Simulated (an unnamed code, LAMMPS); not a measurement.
# Amorphous Si0.8Ge0.2 (114 atoms): a short ab initio trajectory

How do the atoms of amorphous Si0.8Ge0.2 (114 atoms) move, and what local order do they keep?

Program: the unnamed code. Level of theory: Kohn-Sham DFT, PBE, PAW (set soft_2), plane waves. Results are calculated unless marked as measured.

### Step 1. The structure

The cell holds 114 atoms: 91 Si and 23 Ge. Cell: a = 13.435 Å, b = 13.435 Å, c = 13.435 Å, α = 90.0°, β = 90.0°, γ = 90.0°. 114 atoms (91 Si, 23 Ge) placed at random at 2.89 g/cm³, melted at 3500 K for 10 ps at fixed volume with the Tersoff potential (Tersoff, Phys. Rev. B 39, 5566 (1989)). Quenched from 3100 K to 500 K at 50 K/ps and fixed volume, held 5 ps, then minimised at fixed cell.

Limits known from the start: The quench rate of 50 K/ps is orders of magnitude faster than experiment, which tends to freeze in extra defects. The starting topology of bonds comes from the classical model. Sampling is at Γ alone, for a cell whose shortest periodic width is 13 Å.

### Step 2. Making the structure

A classical potential supplies the starting structure, since it reaches far longer times than DFT.

This step: classical MD, Tersoff potential (Tersoff, Phys. Rev. B 39, 5566 (1989)) (LAMMPS 22 Jul 2025 - Update 4).

File in.lmp:

```
# melt-quench of Si91Ge23
units metal
atom_style atomic
boundary p p p
region box block 0 13.4349 0 13.4349 0 13.4349
create_box 2 box
mass 1 28.0850   # Si
mass 2 72.6300   # Ge
create_atoms 1 random 91 300930 NULL overlap 1.99 maxtry 2000
create_atoms 2 random 23 300937 NULL overlap 1.99 maxtry 2000
pair_style tersoff
pair_coeff * * SiCGe.tersoff Si(D) Ge
neigh_modify delay 0 every 1 check yes
thermo_style custom step time temp pe press density
thermo_modify norm yes
timestep 0.001
thermo 100
min_style cg
minimize 1e-4 1e-4 200 2000
reset_timestep 0
velocity all create 3500 300931 mom yes dist gaussian
fix lim all nve/limit 0.05
fix lan all langevin 3500 3500 0.1 300932 zero yes
thermo 500
run 1000 post no
unfix lim
unfix lan
thermo 1666
fix md all nvt temp 3500 3500 0.1
run 10000 post no
unfix md
thermo 1000
fix md all nvt temp 3500 3100 0.1
run 3000 post no
# [... 13 lines left out ...]
thermo 2500
fix md all nvt temp 500 500 0.1
run 5000 post no
unfix md
thermo 100
min_style cg
minimize 0 1e-3 2000 20000
write_dump all custom glass.dump id type xs ys zs modify sort id
```

Command:

```
$ lmp -in in.lmp -log none -nocite
```

Numbers of over 12 decimals in the logs are rounded to 6 here.

The program printed:

```text
LAMMPS (22 Jul 2025 - Update 4)
Created orthogonal box = (0 0 0) to (13.4349 13.4349 13.4349)
Created 91 atoms
Created 23 atoms
   Step          Time           Temp          PotEng         Press         Density
         0   0              0             -2.0301388      133795.22      2.8939989
        57   0.057          0             -3.5718801      12646.079      2.8939989
Minimization stats:
  Stopping criterion = energy tolerance
  Energy initial, next-to-last, final =
     -2.03013884658331  -3.57156911712074  -3.57188012008303
  Force two-norm initial, final = 95.036083 5.3143827
[... 49 lines left out ...]
     76000   76             517.23245     -4.0951556     -24190.453      2.8939989
   Step          Time           Temp          PotEng         Press         Density
     76000   76             517.23245     -4.0951556     -24190.453      2.8939989
     76100   76.1           517.23245     -4.1519367     -28255.389      2.8939989
     76167   76.167         517.23245     -4.1519547     -28190.135      2.8939989
Minimization stats:
  Stopping criterion = force tolerance
  Energy initial, next-to-last, final =
     -4.09515555041282  -4.15195466216628   -4.1519546623209
  Force two-norm initial, final = 15.098654 0.00099152347
  Iterations, force evaluations = 167 799
```

### Step 3. Dynamics started at 600 K

A Nosé–Hoover thermostat steers the temperature while disturbing the dynamics little. The time step is 2.0 fs.

File input.yaml:

```yaml
crystal:
  lattice:
    - [13.4349, 0.0, 0.0]
    - [0.0, 13.4349, 0.0]
    - [0.0, 0.0, 13.4349]
  atoms:
    - { symbol: Si, position: [0.78953, 0.7561, 0.65763] }
    - { symbol: Si, position: [0.61822, 0.01822, 0.15042] }
    - { symbol: Si, position: [0.84134, 0.86069, 0.79765] }
    - { symbol: Si, position: [0.80362, 0.43934, 0.52327] }
    - { symbol: Si, position: [0.48113, 0.65808, 0.58276] }
    - { symbol: Si, position: [0.23103, 0.34988, 0.17574] }
    - { symbol: Si, position: [0.79128, 0.33412, 0.23941] }
    - { symbol: Si, position: [0.64555, 0.36944, 0.4691] }
    - { symbol: Si, position: [0.07658, 0.72201, 0.63905] }
    - { symbol: Si, position: [0.29542, 0.58097, 0.79878] }
    - { symbol: Si, position: [0.35175, 0.20602, 0.20806] }
    - { symbol: Si, position: [0.29215, 0.71502, 0.04817] }
    - { symbol: Si, position: [0.33835, 0.49507, 0.12764] }
    - { symbol: Si, position: [0.04221, 0.07471, 0.89283] }
    - { symbol: Si, position: [0.9426, 0.11255, 0.32266] }
    - { symbol: Si, position: [0.05849, 0.05296, 0.60462] }
    - { symbol: Si, position: [0.04148, 0.36447, 0.13343] }
    - { symbol: Si, position: [0.77149, 0.6421, 0.90379] }
    - { symbol: Si, position: [0.94007, 0.29317, 0.99579] }
    - { symbol: Si, position: [0.13022, 0.78184, 0.03321] }
    - { symbol: Si, position: [0.06377, 0.50285, 0.47699] }
    - { symbol: Si, position: [0.75387, 0.80923, 0.37923] }
    - { symbol: Si, position: [0.29757, 0.20344, 0.55712] }
    - { symbol: Si, position: [0.0606, 0.32636, 0.44305] }
    - { symbol: Si, position: [0.05905, 0.62315, 0.00114] }
    - { symbol: Si, position: [0.30586, 0.6481, 0.61526] }
    - { symbol: Si, position: [0.92965, 0.84657, 0.41319] }
    - { symbol: Si, position: [0.22565, 0.44795, 0.70246] }
    - { symbol: Si, position: [0.39832, 0.84594, 0.99882] }
    - { symbol: Si, position: [0.1439, 0.29658, 0.7412] }
    - { symbol: Si, position: [0.90877, 0.26504, 0.72265] }
    - { symbol: Si, position: [0.4797, 0.50321, 0.00032] }
    - { symbol: Si, position: [0.44302, 0.96472, 0.12674] }
    - { symbol: Si, position: [0.79454, 0.00807, 0.71995] }
    - { symbol: Si, position: [0.7303, 0.03307, 0.55549] }
    - { symbol: Si, position: [0.12488, 0.21666, 0.58347] }
    - { symbol: Si, position: [0.33897, 0.65652, 0.20755] }
    - { symbol: Si, position: [0.26465, 0.26167, 0.01091] }
    - { symbol: Si, position: [0.34664, 0.3678, 0.60377] }
    - { symbol: Si, position: [0.23427, 0.81016, 0.59686] }
    - { symbol: Si, position: [0.89785, 0.57505, 0.44773] }
    - { symbol: Si, position: [0.27937, 0.86612, 0.42358] }
    - { symbol: Si, position: [0.43756, 0.32448, 0.00078] }
    - { symbol: Si, position: [0.54214, 0.55479, 0.71493] }
    - { symbol: Si, position: [0.66971, 0.76813, 0.97503] }
    - { symbol: Si, position: [0.86865, 0.888, 0.13396] }
    - { symbol: Si, position: [0.22783, 0.55366, 0.97029] }
    - { symbol: Si, position: [0.95108, 0.77793, 0.25004] }
    - { symbol: Si, position: [0.77284, 0.34417, 0.95971] }
    - { symbol: Si, position: [0.13976, 0.39167, 0.97633] }
    - { symbol: Si, position: [0.50696, 0.4556, 0.39198] }
    - { symbol: Si, position: [0.91881, 0.11929, 0.01596] }
    - { symbol: Si, position: [0.72728, 0.08789, 0.01032] }
    - { symbol: Si, position: [0.35364, 0.12747, 0.8185] }
    - { symbol: Si, position: [0.96232, 0.50463, 0.76021] }
    - { symbol: Si, position: [0.38147, 0.07872, 0.64808] }
    - { symbol: Si, position: [0.91222, 0.60622, 0.26395] }
    - { symbol: Si, position: [0.96552, 0.28941, 0.28324] }
    - { symbol: Si, position: [0.02327, 0.00017, 0.4378] }
    - { symbol: Si, position: [0.01034, 0.80483, 0.78749] }
    - { symbol: Si, position: [0.48297, 0.06554, 0.40219] }
    - { symbol: Si, position: [0.96669, 0.03499, 0.16365] }
    - { symbol: Si, position: [0.62028, 0.72365, 0.14134] }
    - { symbol: Si, position: [0.18794, 0.00839, 0.36738] }
    - { symbol: Si, position: [0.52864, 0.82502, 0.59364] }
    - { symbol: Si, position: [0.23026, 0.71567, 0.33246] }
    - { symbol: Si, position: [0.50593, 0.88786, 0.75649] }
    - { symbol: Si, position: [0.72838, 0.63147, 0.38783] }
    - { symbol: Si, position: [0.51866, 0.2659, 0.15536] }
    - { symbol: Si, position: [0.80363, 0.46041, 0.69782] }
    - { symbol: Si, position: [0.74248, 0.30346, 0.77911] }
    - { symbol: Si, position: [0.75424, 0.5118, 0.24877] }
    - { symbol: Si, position: [0.2282, 0.5829, 0.45923] }
    - { symbol: Si, position: [0.32629, 0.9236, 0.73265] }
    - { symbol: Si, position: [0.92701, 0.7258, 0.54414] }
    - { symbol: Si, position: [0.11782, 0.91097, 0.90291] }
    - { symbol: Si, position: [0.69887, 0.24456, 0.35763] }
    - { symbol: Si, position: [0.78293, 0.905, 0.96981] }
    [... 30 atom lines left out ...]
    - { symbol: Ge, position: [0.78136, 0.51015, 0.0234] }
    - { symbol: Ge, position: [0.9043, 0.29076, 0.54077] }
    - { symbol: Ge, position: [0.49054, 0.72668, 0.27024] }
    - { symbol: Ge, position: [0.953, 0.52502, 0.10913] }
    - { symbol: Ge, position: [0.94764, 0.096, 0.73847] }
    - { symbol: Ge, position: [0.56199, 0.11144, 0.58557] }
kpoints:
  mp_grid: { grid: [1, 1, 1] }
hamiltonian:
  xc: pbe
scf:
  occupations: { method: fermi_dirac, width: 0.05 }
output:
  forces: true
  stress: true
md:
  timestep: 2.0
  n_steps: 48
  ensemble: nvt_nose_hoover
  temperature: 600
  initial_velocities: maxwell_boltzmann
  seed: 2024
```

Command:

```
$ dft run input.yaml --threads 4 --pin off --max-ram 8192MiB --backend cpu --events-out ev --progress --plain --runs-dir out
```

The program printed:

```text
Warning: md: disabling space-group detection — thermal motion breaks the input geometry's symmetry, so no spatial operation reduces the k-mesh or symmetrises the density; time reversal is kept, so that k and −k are solved as one point where they differ and the mesh holds both, and exact exchange and, on two spinor components, a DFT+U term hold to it where the run has them: [...]
Warning: output.stress: scf.convergence.dr2_threshold = 1e-7 eV (the SCF's general default) is looser than the 1.08e-8 eV advised for a printed stress (1e-10 eV for each atom of the cell: 114, of which 108 are counted). What an SCF threshold leaves in a stress goes as its square root, and in the free energy as the threshold itself, and one threshold admits the most on a small cell: [...]
Engine: dft, aarch64-unknown-linux-gnu
Pseudopotentials: kind: paw
Pseudopotential: Si, paw, valence charge 4, recommended cutoff 420 eV (normal), Si.paw
Pseudopotential: Ge, paw, valence charge 14, recommended cutoff 420 eV (normal), Ge.paw
[... 5 lines on functional and potentials left out ...]
Crystal: 114 atoms, lattice volume = 2424.953 Å³
Basis set: ecut = 420 eV, 47401 PW (Γ), exchange–correlation on 180×180×180 points (8 copies of the dense FFT grid, shifted against one another)
Bands: 457, of which v1, the nominal top of the filled ones, is band 343 counted from 1 (342 counted from 0)
Symmetry: 1 space group operations
k-points: 1
[... 5 lines on functional and potentials left out ...]
Initial density: superposition of atomic densities (neutral atoms: chi_scale 0, normalization atom), corrected by the library's trained network
Initial wavefunctions: pseudopotential atomic-orbital guess
Functional: x = pbe(κ = 0.804, μ = 0.219515), c = pbe(β = 0.066725)
SCF iter   1: F=—  HF=-156609.599144 eV  |F-HF|=—  |Δ(HF+E_count)|=         —  Δρ=3.32e-3  dr2=9.45e-1  ethr=1.77e-3  ⟨swp⟩=6.0  Hψ=1919  notcnv=0  defer=33
preconditioner: auto → Kerker (q_TF=auto, 2.211 Å⁻¹)  [metal: Δε(μ)=0.016 eV  Ē_g=7.461 eV  σ=0.050 eV  W_gap=0.08  n_scr=460 (ndim 8)  ℏωp=16.1 eV  f_vac=0.008  D(μ)=34.98/eV (n_scr^D=170)]
SCF iter   2: F=—  HF=-156609.513535 eV  |F-HF|=—  |Δ(HF+E_count)|=   8.56e-2  Δρ=2.01e-3  dr2=3.58e-1  ethr=1.38e-4  ⟨swp⟩=1.0  Hψ=526  notcnv=0  defer=65
SCF iter   3: F=—  HF=-156609.474873 eV  |F-HF|=—  |Δ(HF+E_count)|=   3.87e-2  Δρ=6.34e-4  dr2=2.14e-2  ethr=5.21e-5  ⟨swp⟩=2.0  Hψ=632  notcnv=0  defer=65
SCF iter   4: F=—  HF=-156609.468354 eV  |F-HF|=—  |Δ(HF+E_count)|=   6.52e-3  Δρ=2.84e-4  dr2=8.36e-3  ethr=3.13e-6  ⟨swp⟩=2.0  Hψ=497  notcnv=0  defer=65
SCF iter   5: F=—  HF=-156609.468713 eV  |F-HF|=—  |Δ(HF+E_count)|=   3.59e-4  Δρ=1.15e-4  dr2=1.62e-3  ethr=1.22e-6  ⟨swp⟩=2.0  Hψ=398  notcnv=0  defer=65
SCF iter   6: F=—  HF=-156609.469016 eV  |F-HF|=—  |Δ(HF+E_count)|=   3.03e-4  Δρ=4.98e-5  dr2=2.87e-4  ethr=2.36e-7  ⟨swp⟩=2.0  Hψ=629  notcnv=0  defer=65
SCF iter   7: F=—  HF=-156609.469102 eV  |F-HF|=—  |Δ(HF+E_count)|=   8.52e-5  Δρ=3.64e-5  dr2=8.62e-5  ethr=4.19e-8  ⟨swp⟩=2.0  Hψ=717  notcnv=0  defer=65
SCF iter   8: F=—  HF=-156609.468970 eV  |F-HF|=—  |Δ(HF+E_count)|=   1.31e-4  Δρ=1.59e-5  dr2=2.57e-5  ethr=1.26e-8  ⟨swp⟩=2.0  Hψ=792  notcnv=0  defer=75
SCF iter   9: F=—  HF=-156609.468982 eV  |F-HF|=—  |Δ(HF+E_count)|=   1.12e-5  Δρ=6.19e-6  dr2=4.50e-6  ethr=3.74e-9  ⟨swp⟩=2.0  Hψ=712  notcnv=0  defer=75
SCF iter  10: F=—  HF=-156609.468984 eV  |F-HF|=—  |Δ(HF+E_count)|=   2.01e-6  Δρ=2.64e-6  dr2=8.01e-7  ethr=6.56e-10  ⟨swp⟩=2.0  Hψ=712  notcnv=0  defer=75
SCF iter  11: F=—  HF=-156609.468984 eV  |F-HF|=—  |Δ(HF+E_count)|=   3.49e-7  Δρ=1.33e-6  dr2=1.21e-7  ethr=1.17e-10  ⟨swp⟩=2.0  Hψ=712  notcnv=0  defer=75
SCF iter  12: F=-156609.468984 eV  HF=-156609.468984 eV  |F-HF|=4.73e-8  |Δ(HF+E_count)|=   4.01e-8  Δρ=9.18e-7  dr2=4.34e-8  ethr=1.46e-11  ⟨swp⟩=4.0  Hψ=1216  notcnv=0
SCF 1 converged in 12 iterations: F = -156609.468984 eV  dr2 = 4.34e-8
  greatest PAW one-centre occupation: 0.998 electrons in one spin orbital (limit 2), on the Ge atom at site 98 (counted from 0), in its partial waves of l = 2
md step     0: t =     0.00 fs  T =   600.0 K  F+E_penalty+E_count = -156609.46898397 eV  E_kin = 8.763828 eV  conserved = -156600.70515604 eV  P_inst = -1.5521 GPa  (12 SCF iters)
[...]
md step     1: t =     2.00 fs  T =   591.3 K  F+E_penalty+E_count = -156609.34163816 eV  E_kin = 8.637198 eV  conserved = -156600.70445281 eV  P_inst = -1.5262 GPa  (9 SCF iters)
[...]
md step     2: t =     4.00 fs  T =   572.8 K  F+E_penalty+E_count = -156609.06878946 eV  E_kin = 8.365825 eV  conserved = -156600.70310029 eV  P_inst = -1.4817 GPa  (9 SCF iters)
md step     3: t =     6.00 fs  T =   545.7 K  F+E_penalty+E_count = -156608.67152914 eV  E_kin = 7.970878 eV  conserved = -156600.70121272 eV  P_inst = -1.4213 GPa  (9 SCF iters)
md step     4: t =     8.00 fs  T =   512.3 K  F+E_penalty+E_count = -156608.17957118 eV  E_kin = 7.482162 eV  conserved = -156600.69893901 eV  P_inst = -1.3485 GPa  (9 SCF iters)
md step     5: t =    10.00 fs  T =   474.8 K  F+E_penalty+E_count = -156607.62883068 eV  E_kin = 6.935650 eV  conserved = -156600.69645924 eV  P_inst = -1.2680 GPa  (4 SCF iters)
[...]
md step    11: t =    22.00 fs  T =   305.4 K  F+E_penalty+E_count = -156605.11131103 eV  E_kin = 4.460914 eV  conserved = -156600.68783450 eV  P_inst = -0.8819 GPa  (4 SCF iters)
md step    12: t =    24.00 fs  T =   301.3 K  F+E_penalty+E_count = -156605.04101771 eV  E_kin = 4.400437 eV  conserved = -156600.68842532 eV  P_inst = -0.8634 GPa  (4 SCF iters)
md step    13: t =    26.00 fs  T =   304.6 K  F+E_penalty+E_count = -156605.07852809 eV  E_kin = 4.449055 eV  conserved = -156600.68951368 eV  P_inst = -0.8602 GPa  (3 SCF iters)
md step    14: t =    28.00 fs  T =   314.2 K  F+E_penalty+E_count = -156605.20664344 eV  E_kin = 4.590009 eV  conserved = -156600.69095750 eV  P_inst = -0.8705 GPa  (3 SCF iters)
md step    15: t =    30.00 fs  T =   328.7 K  F+E_penalty+E_count = -156605.40241536 eV  E_kin = 4.800812 eV  conserved = -156600.69259936 eV  P_inst = -0.8919 GPa  (3 SCF iters)
md step    16: t =    32.00 fs  T =   346.1 K  F+E_penalty+E_count = -156605.63959810 eV  E_kin = 5.055633 eV  conserved = -156600.69428385 eV  P_inst = -0.9216 GPa  (4 SCF iters)
md step    17: t =    34.00 fs  T =   364.7 K  F+E_penalty+E_count = -156605.89108215 eV  E_kin = 5.327670 eV  conserved = -156600.69587059 eV  P_inst = -0.9564 GPa  (3 SCF iters)
md step    18: t =    36.00 fs  T =   382.8 K  F+E_penalty+E_count = -156606.13111313 eV  E_kin = 5.591323 eV  conserved = -156600.69724850 eV  P_inst = -0.9934 GPa  (3 SCF iters)
md step    19: t =    38.00 fs  T =   398.7 K  F+E_penalty+E_count = -156606.33717046 eV  E_kin = 5.824060 eV  conserved = -156600.69832799 eV  P_inst = -1.0299 GPa  (3 SCF iters)
md step    20: t =    40.00 fs  T =   411.3 K  F+E_penalty+E_count = -156606.49144838 eV  E_kin = 6.007904 eV  conserved = -156600.69904104 eV  P_inst = -1.0640 GPa  (8 SCF iters)
md step    21: t =    42.00 fs  T =   419.7 K  F+E_penalty+E_count = -156606.58191283 eV  E_kin = 6.130503 eV  conserved = -156600.69935377 eV  P_inst = -1.0941 GPa  (4 SCF iters)
md step    22: t =    44.00 fs  T =   423.5 K  F+E_penalty+E_count = -156606.60293630 eV  E_kin = 6.185807 eV  conserved = -156600.69925635 eV  P_inst = -1.1197 GPa  (4 SCF iters)
md step    23: t =    46.00 fs  T =   422.7 K  F+E_penalty+E_count = -156606.55550222 eV  E_kin = 6.174316 eV  conserved = -156600.69876409 eV  P_inst = -1.1409 GPa  (3 SCF iters)
[...]
md step    41: t =    82.00 fs  T =   447.2 K  F+E_penalty+E_count = -156606.23588498 eV  E_kin = 6.532394 eV  conserved = -156600.69655355 eV  P_inst = -1.8195 GPa  (5 SCF iters)
md step    42: t =    84.00 fs  T =   450.5 K  F+E_penalty+E_count = -156606.24551399 eV  E_kin = 6.580144 eV  conserved = -156600.69641072 eV  P_inst = -1.8335 GPa  (3 SCF iters)
md step    43: t =    86.00 fs  T =   451.2 K  F+E_penalty+E_count = -156606.21787617 eV  E_kin = 6.589733 eV  conserved = -156600.69606354 eV  P_inst = -1.8370 GPa  (4 SCF iters)
md step    44: t =    88.00 fs  T =   449.5 K  F+E_penalty+E_count = -156606.15753582 eV  E_kin = 6.565531 eV  conserved = -156600.69556384 eV  P_inst = -1.8308 GPa  (4 SCF iters)
md step    45: t =    90.00 fs  T =   446.0 K  F+E_penalty+E_count = -156606.07172644 eV  E_kin = 6.514659 eV  conserved = -156600.69496344 eV  P_inst = -1.8160 GPa  (4 SCF iters)
md step    46: t =    92.00 fs  T =   441.3 K  F+E_penalty+E_count = -156605.96949360 eV  E_kin = 6.446129 eV  conserved = -156600.69431231 eV  P_inst = -1.7942 GPa  (4 SCF iters)
md step    47: t =    94.00 fs  T =   436.1 K  F+E_penalty+E_count = -156605.86088692 eV  E_kin = 6.370035 eV  conserved = -156600.69365106 eV  P_inst = -1.7670 GPa  (4 SCF iters)
[...]
md step    48: t =    96.00 fs  T =   431.1 K  F+E_penalty+E_count = -156605.75629735 eV  E_kin = 6.296879 eV  conserved = -156600.69300955 eV  P_inst = -1.7365 GPa  (8 SCF iters)
SCF converged after 8 iterations
Free energy (F): -156605.756297 eV
Harris-Foulkes:  -156605.756297 eV  (|F-HF|=1.87e-8)
Internal energy: -156605.536007 eV  (E = F + TS)
E sigma→0 (E₀):  -156605.646152 eV
Entropy (-TS):   -0.220290 eV (-1.932 meV/atom)
Fermi energy:    6.504818 eV
--- Per-component energies (eV) ---
  E_band       = -3505.850828
  E_kinetic    = 6114.369220
  E_local      = -77066.651114  (includes V_loc(G=0)·N_el)
  E_nonlocal   = 11939.908132
  E_hartree    = 34271.657982
  E_xc         = -6715.464626
  E_vxc        = -5678.455507  (∫ρ·V_xc dr)
  E_paw        = -93071.908567  (= ΣΔE_a)
  E_vpaw       = -7358.350707  (= ΣTr[D̂ρ^β])
  E_aug_tail   = 0.007779  (compensation charges beyond the density's cutoff)
  E_ewald      = -32077.454812
  E_smearing   = -0.220290  (= −TS)
  E_closure    = -0.000000  (closes the sum)
  Σ components = -156605.756297   (vs F -156605.756297, Δ=0.00e0)
--- Forces (eV/Å), atoms counted from 1 ---
  atom   1  Si    -0.18343447     0.53696000    -0.01134630
  atom   2  Si    -0.87171931     0.70287514    -0.07972769
  atom   3  Si     0.55199275     0.02504544    -1.03911965
  atom   4  Si     0.31843237     0.03672163     0.29686577
  atom   5  Si     1.12855060     1.29486498    -0.20946922
  atom   6  Si    -0.44683120    -0.48241467    -0.26704457
  atom   7  Si     0.22535536    -0.20017273    -0.38720911
  atom   8  Si    -0.00017727     0.81252301     0.29744745
  atom   9  Si     0.52368352     0.58299144    -0.41544313
  atom  10  Si    -0.74518099    -0.41628758     0.57720122
  atom  11  Si    -0.18591047    -0.63993327    -0.35273082
  atom  12  Si    -1.77416661    -0.35354705     0.07123487
  atom  13  Si     0.59418648     0.28438726    -0.61702245
  atom  14  Si    -0.53567401     0.57068374    -0.33053855
[...]
atom 113  Ge    -0.10463733     0.04992277    -0.34488424
  atom 114  Ge     0.66408019     0.23725072    -0.11467253
  max |Σ_I F_I| component: 1.51e-5 eV/Å
--- Stress (GPa, compression-positive) ---
       -0.776891      -1.198936      -0.376838
       -1.198936      -2.568291       0.421904
       -0.376838       0.421904      -2.703649
  P = ⅓ Tr σ = -2.0163 GPa (-20.163 kbar)
--- MD trajectory: 48 steps, t = 0.0 → 96.0 fs ---
  final state: T = 431.1 K   F+E_penalty+E_count = -156605.75629735 eV   E_kin = 6.296879 eV
  conserved energy: peak-to-peak 1.732e-2 eV (1.519e-4 eV/atom) over 96.0 fs
```

Elapsed: 14 min, on 4 threads of Arm Neoverse V2, shared host; peak memory 3.4 GiB.

The program notes that the SCF threshold is loose for the stress and it switched symmetry off.

The trajectory, sampled:

```csv
time (fs),T (K),potential (meV/atom),conserved (meV/atom)
0.0,600,0.0,0.00
6.0,546,7.0,0.03
12.0,436,21.1,0.10
20.0,318,36.6,0.15
26.0,305,38.5,0.14
32.0,346,33.6,0.10
38.0,399,27.5,0.06
44.0,424,25.1,0.05
52.0,399,29.5,0.08
58.0,370,34.3,0.11
64.0,363,36.1,0.12
70.0,387,34.1,0.10
76.0,422,30.5,0.08
84.0,450,28.3,0.08
90.0,446,29.8,0.09
96.0,431,32.6,0.11
```

Mean square displacement from the first frame to the last: Si 0.10 Å², Ge 0.083 Å².

[end of part 1 of 2]

[Logs are printed without paths, hosts, clocks, repeated set-up lines and the standing remarks that a program may print on its own settings, such as how far it seeks lower states.]

[Hosts, paths, dates, database ids (printed as entryN), source tags and the programs' standing remarks are cut or masked in the printed files.]
